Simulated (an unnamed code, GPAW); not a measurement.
BiP sheet (P3m1):

```xyz
2
Lattice="3.9206 0.0000 0.0000 1.9603 3.3953 0.0000 0.0000 0.0000 17.2136" Properties=species:S:1:pos:R:3 pbc="T T T"
Bi    3.9206    2.2635    9.3411
P     0.0000    0.0000    7.8725
```

Problem. How large are the leading components of χ(2) far below the gap, by density functional theory with PBE and revPBE, without spin-orbit coupling?

Solution. By program:

```tsv
component	GPAW, revPBE, without local fields, mesh 18×18×1 (nm·pm/V)	unnamed code, PBE, with local fields (nm·pm/V)
xxy	225.4	212.0
xxz	124.9	15.7
yyy	-	212.0
yyz	-	15.7
zxx	107.0	-
zzz	22.4	0.9
```

Sizes are given without sign; a dash marks a component that a run didn't give. The space group P3m1 has no centre of inversion. The columns differ in physics, since local fields as a rule lower χ(2), and sums over mesh points converge slowly, so differences of tens of per cent are common.

Cells made by substitution are models, which may or may not match a known phase.

Wall times in the study that this comes from, which may hold more runs than are used here (BiP, 2 atoms), on shared hosts:

| program | run | level | k-mesh | cutoff | hardware | wall time |
| --- | --- | --- | --- | --- | --- | --- |
| unnamed code | cell relaxation | revPBE | 6×6×1 | 420 eV | 1 thread of Arm Neoverse V1 | 27 s |
| unnamed code | cell relaxation | PBE | 8×8×1 | 420 eV | 4 threads of Intel Xeon 6975P-C (Granite Rapids) | 6.3 s |
| unnamed code | SCF and bands | PBE | 8×8×1 | 420 eV | 4 threads of Intel Xeon 6975P-C (Granite Rapids) | 3 s |
| unnamed code | dielectric response | PBE | 8×8×1 | 420 eV | 4 threads of Intel Xeon 6975P-C (Granite Rapids) | 2.8 min |

Each time is that of one step. Some steps read the files of earlier runs, which need not all be listed here.

[Logs are printed without paths, hosts, clocks, repeated set-up lines and the standing remarks that a program may print on its own settings, such as how far it seeks lower states.]
